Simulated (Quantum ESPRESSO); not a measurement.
**AlAs under biaxial strain, [001] free**

How do the gap, the valleys and the masses of AlAs change in a film strained to its substrate, grown along [001]? The cell was relaxed beforehand at this level; its volume lies 3.6 % over that of the starting entry.

Program: Quantum ESPRESSO 7.5. Level of theory: DFT PBE, scalar-relativistic, plane waves, PseudoDojo norm-conserving pseudopotentials, table sr-pbe-0.4.1-standard. Results are calculated unless marked as measured.

### Step 1. The starting structure

The structure is cubic, space group F-43m (No. 216). Conventional cell: a = 5.727 Å, b = 5.727 Å, c = 5.727 Å, α = 90.00°, β = 90.00°, γ = 90.00°. Nearest to Al lie 4 As at 2.48 Å. Nearest to As lie 4 Al at 2.48 Å. Farther neighbours are not listed.

Coordinates:

```cif
data_structure
_symmetry_space_group_name_H-M 'P 1'
_symmetry_Int_Tables_number 1
_cell_length_a 4.0499
_cell_length_b 4.0499
_cell_length_c 4.0499
_cell_angle_alpha 60.000
_cell_angle_beta 60.000
_cell_angle_gamma 60.000
_cell_volume 46.97
loop_
_atom_site_label
_atom_site_type_symbol
_atom_site_fract_x
_atom_site_fract_y
_atom_site_fract_z
_atom_site_occupancy
Al1 Al 0.00000 0.00000 0.00000 1
As2 As 0.75000 0.75000 0.75000 1
```

### Step 2. Ground state

The ground state of the cell from which the strained cells are made.

scf.in

```
&control
   calculation = 'scf'
   prefix = 'x'
   outdir = './tmp'
   pseudo_dir = './pseudo'
   tprnfor = .true.
   tstress = .true.
/
&system
   ibrav = 0
   nat = 2
   ntyp = 2
   ecutwfc = 84.0
   occupations = 'fixed'
   nbnd = 11
/
&electrons
   conv_thr = 1.0d-12
   mixing_beta = 0.7
   electron_maxstep = 100
/
ATOMIC_SPECIES
 Al     26.9815  Al.upf
 As     74.9216  As.upf
CELL_PARAMETERS angstrom
     0.000000000    2.863733927    2.863733927
     2.863733927    0.000000000    2.863733927
     2.863733927    2.863733927    0.000000000
ATOMIC_POSITIONS crystal
 Al     0.000000000   0.000000000   0.000000000
 As     0.750000000   0.750000000   0.750000000
K_POINTS automatic
 6 6 6 0 0 0
```

Run with:

```sh
OMP_NUM_THREADS=1 mpirun -n 4 pw.x -nk 4 -in scf.in > scf.out
```

The program printed:

```text
Program PWSCF v.7.5

     This program is part of the open-source Quantum ESPRESSO suite
     for quantum simulation of materials; please cite
         "P. Giannozzi et al., J. Phys.:Condens. Matter 21 395502 (2009);
         "P. Giannozzi et al., J. Phys.:Condens. Matter 29 465901 (2017);
         "P. Giannozzi et al., J. Chem. Phys. 152 154105 (2020);
     in publications or presentations arising from this work. More details at

     Message from routine setup:
[...]
Total force =     0.000000     Total SCF correction =     0.000000

     Computing stress (Cartesian axis) and pressure

          total   stress  (Ry/bohr**3)                   (kbar)     P=        0.27
   0.00000180   0.00000000   0.00000000            0.27        0.00        0.00
   0.00000000   0.00000180   0.00000000            0.00        0.27        0.00
   0.00000000   0.00000000   0.00000180            0.00        0.00        0.27

     Writing all to output data dir ./tmp/x.save/ :
     XML data file, charge density, pseudopotentials, collected wavefunctions

   JOB DONE.
[key lines of the parts left out:]
!    total energy              =    -216.83984291 Ry
convergence has been achieved in  10 iterations
```

Elapsed: 4.5 s, on 4 MPI ranks of Arm Neoverse V2, shared host; peak memory 0.08 GiB.

Numbers from this step:

* free energy: -2950.2564 eV
* energy per atom: -1475.1282 eV
* volume per atom: 23.49 Å³
* pressure: 0.02700 GPa
* gap on the ground-state mesh: 1.495 eV

At this level the gap is 1.50 eV on the k-mesh of the self-consistent run, which can miss the band edges.

### Step 3. Cell, strain +0 %

The unstrained member of the series.

Changes to scf.in since step 2:

```diff
@@ -13,7 +13,8 @@
    ecutwfc = 84.0
-   occupations = 'fixed'
-   nbnd = 11
+   occupations = 'smearing'
+   smearing = 'gaussian'
+   degauss = 0.001
 /
 &electrons
-   conv_thr = 1.0d-12
+   conv_thr = 1.0d-10
    mixing_beta = 0.7
@@ -25,4 +26,4 @@
 CELL_PARAMETERS angstrom
-     0.000000000    2.863733927    2.863733927
-     2.863733927    0.000000000    2.863733927
+     0.000000000    2.863733927    2.864230308
+     2.863733927    0.000000000    2.864230308
      2.863733927    2.863733927    0.000000000
```

The program printed:

```text
[banner, memory and clock lines left out]
Program PWSCF v.7.5

     Message from routine setup:
     using ibrav=0 with symmetry is DISCOURAGED, use correct ibrav instead

     G-vector sticks info

     bravais-lattice index     =            0
     lattice parameter (alat)  =       7.6539  a.u.
     unit-cell volume          =     317.0296 (a.u.)^3
     number of atoms/cell      =            2
     number of atomic types    =            2
[...]
Total force =     0.000000     Total SCF correction =     0.000000

     Computing stress (Cartesian axis) and pressure

          total   stress  (Ry/bohr**3)                   (kbar)     P=        0.14
   0.00000120   0.00000000   0.00000000            0.18        0.00        0.00
   0.00000000   0.00000120  -0.00000000            0.00        0.18       -0.00
  -0.00000000   0.00000000   0.00000054           -0.00        0.00        0.08

     XML data file, charge density, pseudopotentials, collected wavefunctions
[key lines of the parts left out:]
!    total energy              =    -216.83984298 Ry
the Fermi energy is     6.5161 ev
convergence has been achieved in   9 iterations
```

It took 7.8 s on 4 MPI ranks; peak memory 0.08 GiB.

The pressure is 0.01 GPa.

The run ends at a pressure of 0.01 GPa.

### Step 4. Band edges, strain +0 %

The curvature is taken from levels at small steps around each extremum, in 13 directions and at two step lengths.

bands.in

```
&control
  verbosity = 'high'
   calculation = 'bands'
   prefix = 'x'
   outdir = './tmp'
   pseudo_dir = './pseudo'
/
&system
  nbnd = 17
   ibrav = 0
   nat = 2
   ntyp = 2
   ecutwfc = 84.0
   occupations = 'smearing'
   smearing = 'gaussian'
   degauss = 0.001
/
&electrons
  diago_full_acc = .true.
  diago_thr_init = 1.0d-9
   conv_thr = 1.0d-10
   mixing_beta = 0.7
   electron_maxstep = 100
/
ATOMIC_SPECIES
 Al     26.9815  Al.upf
 As     74.9216  As.upf
CELL_PARAMETERS angstrom
     0.000000000    2.863733927    2.864230308
     2.863733927    0.000000000    2.864230308
     2.863733927    2.863733927    0.000000000
ATOMIC_POSITIONS crystal
 Al     0.000000000   0.000000000   0.000000000
 As     0.750000000   0.750000000   0.750000000
K_POINTS crystal
 265
   0.000000000 -0.500000000 -0.500000000 1
   0.000000000 -0.481768904 -0.481768904 1
   0.018231096 -0.500000000 -0.481768904 1
   0.018234256 -0.481765744 -0.500000000 1
   0.012891332 -0.487108668 -0.474217336 1
  -0.012891332 -0.487108668 -0.500000000 1
   0.012893566 -0.474215102 -0.487108668 1
  -0.012893566 -0.500002234 -0.487108668 1
      [... 257 more points cut here ...]
```

Run with:

```sh
OMP_NUM_THREADS=1 mpirun -n 4 pw.x -nk 4 -in bands.in > bands.out
```

The program printed:

```text
[banner, memory and clock lines left out]
Program PWSCF v.7.5

     Atomic positions and unit cell read from directory:
     ./tmp/x.save/

     Message from routine setup:
     using ibrav=0 with symmetry is DISCOURAGED, use correct ibrav instead

     G-vector sticks info

     bravais-lattice index     =            0
     lattice parameter (alat)  =       7.6539  a.u.
     unit-cell volume          =     317.0296 (a.u.)^3
     number of atoms/cell      =            2
     number of atomic types    =            2
     number of electrons       =        18.00
[...]
k =-0.6814-0.0000-0.0000 (  4120 PWs)   bands (ev):

   -28.3284 -28.3262 -28.3261 -28.3185 -28.3173  -3.7125   0.8313   4.0306
[...]
18.9400

          k =-0.7072 0.0258-0.0000 (  4124 PWs)   bands (ev):

[...]
19.2184

          k =-0.7072 0.0000 0.0258 (  4124 PWs)   bands (ev):

[...]
19.2195

     [... levels at further points cut ...]
          k = 0.0755 0.0159-0.0298 (  4126 PWs)   bands (ev):

   -28.3278 -28.3277 -28.3277 -28.3181 -28.3181  -5.5113   5.6120   6.0100
     6.0548   8.3475  10.2493  10.5003  10.5339  14.6271  15.0643  15.0902
    17.4033

     XML data file, pseudopotentials, collected wavefunctions
```

The job ended after 50 s (4 MPI ranks; peak memory 0.08 GiB; 3.3 min of CPU time).

Principal masses from central differences at 0.008 and 0.03 1/Å; none where several bands meet, where no mass tensor could be fitted or where the gap at the point is too small for a parabola; 0.04 and 0.08 1/Å away from Γ, extrapolated to zero step, since the plane-wave count jumps with k; further search points (duplicates, points on the flank of a listed extremum, points without a mass tensor) are left out. Band extrema:

```
      band        point  k1   k2   k3  valleys in the zone  degeneracy  E - E_VBM (eV)  direct gap there (eV)  m1 (m_e)  m2 (m_e)  m3 (m_e)  DOS mass of one valley (m_e)  conductivity mass (m_e)  non-parabolicity (1/eV)
conduction  (0,0.5,0.5)   0  0.5  0.5                    3           1           1.495                   3.59     0.243     0.243     0.895                         0.375                    0.321                        -
conduction            Γ   0    0    0                    1           1            1.77                   1.77     0.103     0.103     0.103                         0.103                    0.103                     0.69
   valence            Γ   0    0    0                    1           3               0                   1.77         -         -         -                             -                        -                        -
```

The gap is 1.495 eV. Spin–orbit coupling, left out, would remix the top valence bands.

### Step 5. Cell, strain -0.5 %

The strain in the plane is imposed. The free axis is adjusted in a few runs until its stress vanishes, with the ions relaxed where symmetry leaves them free; the last run is shown.

The cell differs from the one that the last finished run ended in (c 4.050 → 4.030 Å, γ 60.0 → 59.7°).

Changes to scf.in since step 3:

```diff
@@ -26,5 +26,5 @@
 CELL_PARAMETERS angstrom
-     0.000000000    2.863733927    2.864230308
-     2.863733927    0.000000000    2.864230308
-     2.863733927    2.863733927    0.000000000
+     0.000000000    2.849415257    2.877783107
+     2.849415257    0.000000000    2.877783107
+     2.849415257    2.849415257    0.000000000
 ATOMIC_POSITIONS crystal
```

Run with:

```sh
OMP_NUM_THREADS=1 mpirun -n 4 pw.x -nk 4 -in scf.in > scf.out
```

The program printed:

```text
[banner, memory and clock lines left out]
Program PWSCF v.7.5

     Message from routine setup:
     using ibrav=0 with symmetry is DISCOURAGED, use correct ibrav instead

     G-vector sticks info

     bravais-lattice index     =            0
     lattice parameter (alat)  =       7.6530  a.u.
     unit-cell volume          =     315.3524 (a.u.)^3
     number of atoms/cell      =            2
     number of atomic types    =            2
[...]
Total force =     0.000000     Total SCF correction =     0.000000

     Computing stress (Cartesian axis) and pressure

          total   stress  (Ry/bohr**3)                   (kbar)     P=        3.74
   0.00003813   0.00000000  -0.00000000            5.61        0.00       -0.00
   0.00000000   0.00003813  -0.00000000            0.00        5.61       -0.00
  -0.00000000  -0.00000000  -0.00000001           -0.00       -0.00       -0.00

     XML data file, charge density, pseudopotentials, collected wavefunctions
[key lines of the parts left out:]
!    total energy              =    -216.83978080 Ry
the Fermi energy is     6.6638 ev
convergence has been achieved in   9 iterations
```

The job ended after 8 s (4 MPI ranks; peak memory 0.14 GiB; 32 s of CPU time).

With a free strain of +0.49 %, built into this cell, the stress on the free axis is gone.

### Step 6. Band edges, strain -0.5 %

bands.in

```
&control
  verbosity = 'high'
   calculation = 'bands'
   prefix = 'x'
   outdir = './tmp'
   pseudo_dir = './pseudo'
/
&system
  nbnd = 17
   ibrav = 0
   nat = 2
   ntyp = 2
   ecutwfc = 84.0
   occupations = 'smearing'
   smearing = 'gaussian'
   degauss = 0.001
/
&electrons
  diago_full_acc = .true.
  diago_thr_init = 1.0d-9
   conv_thr = 1.0d-10
   mixing_beta = 0.7
   electron_maxstep = 100
/
ATOMIC_SPECIES
 Al     26.9815  Al.upf
 As     74.9216  As.upf
CELL_PARAMETERS angstrom
     0.000000000    2.849415257    2.877783107
     2.849415257    0.000000000    2.877783107
     2.849415257    2.849415257    0.000000000
ATOMIC_POSITIONS crystal
 Al     0.000000000   0.000000000   0.000000000
 As     0.750000000   0.750000000   0.750000000
K_POINTS crystal
 265
   0.000000000  0.500000000  0.500000000 1
   0.000000000  0.518139941  0.518139941 1
   0.018139941  0.500000000  0.518139941 1
   0.018320536  0.518320536  0.500000000 1
   0.012826875  0.512826875  0.525653750 1
  -0.012826875  0.512826875  0.500000000 1
   0.012954575  0.525781451  0.512826875 1
  -0.012954575  0.499872300  0.512826875 1
      [... 257 more points cut here ...]
```

Run with:

```sh
OMP_NUM_THREADS=1 mpirun -n 4 pw.x -nk 4 -in bands.in > bands.out
```

The program printed:

```text
[banner, memory and clock lines left out]
Program PWSCF v.7.5

     Atomic positions and unit cell read from directory:
     ./tmp/x.save/

     Message from routine setup:
     using ibrav=0 with symmetry is DISCOURAGED, use correct ibrav instead

     G-vector sticks info

     bravais-lattice index     =            0
     lattice parameter (alat)  =       7.6530  a.u.
     unit-cell volume          =     315.3524 (a.u.)^3
     number of atoms/cell      =            2
     number of atomic types    =            2
     number of electrons       =        18.00
[...]
k = 0.7364 0.0000-0.0000 (  4112 PWs)   bands (ev):

   -28.2724 -28.2702 -28.2681 -28.2621 -28.2601  -3.6578   0.8909   4.0546
[...]
19.0101

          k = 0.7106 0.0258-0.0000 (  4114 PWs)   bands (ev):

[...]
19.2789

          k = 0.7106 0.0000 0.0258 (  4114 PWs)   bands (ev):

[...]
19.2607

     [... levels at further points cut ...]
          k = 0.0395-0.0395-0.0298 (  4089 PWs)   bands (ev):

   -28.2718 -28.2717 -28.2698 -28.2624 -28.2600  -5.5006   5.8214   6.1195
     6.1731   8.2686  10.4309  10.4593  10.5044  14.9506  15.0607  15.0608
    17.3618

     XML data file, pseudopotentials, collected wavefunctions
```

Elapsed: 49 s, on 4 MPI ranks; peak memory 0.14 GiB.

Principal masses from central differences at 0.008 and 0.03 1/Å; none where several bands meet, where no mass tensor could be fitted or where the gap at the point is too small for a parabola; 0.04 and 0.08 1/Å away from Γ, extrapolated to zero step, since the plane-wave count jumps with k; further search points (duplicates, points on the flank of a listed extremum, points without a mass tensor) are left out. Band extrema:

```
      band        point   k1   k2   k3  valleys in the zone  degeneracy  E - E_VBM (eV)  direct gap there (eV)  m1 (m_e)  m2 (m_e)  m3 (m_e)  DOS mass of one valley (m_e)  conductivity mass (m_e)  non-parabolicity (1/eV)
conduction  (0,0.5,0.5)    0  0.5  0.5                    2           1           1.455                  3.599     0.243     0.245     0.894                         0.376                    0.322                        -
conduction  (0.5,0.5,0)  0.5  0.5    0                    1           1           1.502                  3.581     0.239     0.239     0.878                         0.368                    0.315                        -
conduction            Γ    0    0    0                    1           1           1.794                  1.794     0.104     0.104     0.105                         0.104                    0.104                     0.68
   valence            Γ    0    0    0                    1           2               0                  1.794         -         -         -                             -                        -                        -
```

The gap is 1.455 eV, -40 meV against the first member of the series.

### Step 7. Cell, strain +0.5 %

The cell differs from the one that the last finished run ended in (c 4.030 → 4.070 Å, α 60.2 → 59.8°, β 60.2 → 59.8°, γ 59.7 → 60.3°; other edges change by under 0.2 %).

Changes to scf.in since step 5:

```diff
@@ -26,5 +26,5 @@
 CELL_PARAMETERS angstrom
-     0.000000000    2.849415257    2.877783107
-     2.849415257    0.000000000    2.877783107
-     2.849415257    2.849415257    0.000000000
+     0.000000000    2.878052597    2.850909464
+     2.878052597    0.000000000    2.850909464
+     2.878052597    2.878052597    0.000000000
 ATOMIC_POSITIONS crystal
```

Run with:

```sh
OMP_NUM_THREADS=1 mpirun -n 4 pw.x -nk 4 -in scf.in > scf.out
```

The program printed:

```text
[banner, memory and clock lines left out]
Program PWSCF v.7.5

     Message from routine setup:
     using ibrav=0 with symmetry is DISCOURAGED, use correct ibrav instead

     G-vector sticks info

     bravais-lattice index     =            0
     lattice parameter (alat)  =       7.6553  a.u.
     unit-cell volume          =     318.7186 (a.u.)^3
     number of atoms/cell      =            2
     number of atomic types    =            2
[...]
Total force =     0.000000     Total SCF correction =     0.000000

     Computing stress (Cartesian axis) and pressure

          total   stress  (Ry/bohr**3)                   (kbar)     P=       -3.39
  -0.00003477   0.00000000  -0.00000000           -5.11        0.00       -0.00
  -0.00000000  -0.00003477   0.00000000           -0.00       -5.11        0.00
   0.00000000   0.00000000   0.00000039            0.00        0.00        0.06

     XML data file, charge density, pseudopotentials, collected wavefunctions
[key lines of the parts left out:]
!    total energy              =    -216.83978927 Ry
the Fermi energy is     6.4884 ev
convergence has been achieved in   8 iterations
```

Elapsed: 7.2 s, on 4 MPI ranks; peak memory 0.14 GiB.

With a free strain of -0.45 %, built into this cell, the stress on the free axis is gone.

[end of part 1 of 4]

[Launcher and loader lines and one remark on files are left out of these logs.]

[Logs are printed without paths, hosts, clocks, repeated set-up lines and the standing remarks that a program may print on its own settings, such as how far it seeks lower states.]

[Hosts, paths, dates, database ids (printed as entryN), source tags and the programs' standing remarks are cut or masked in the printed files.]
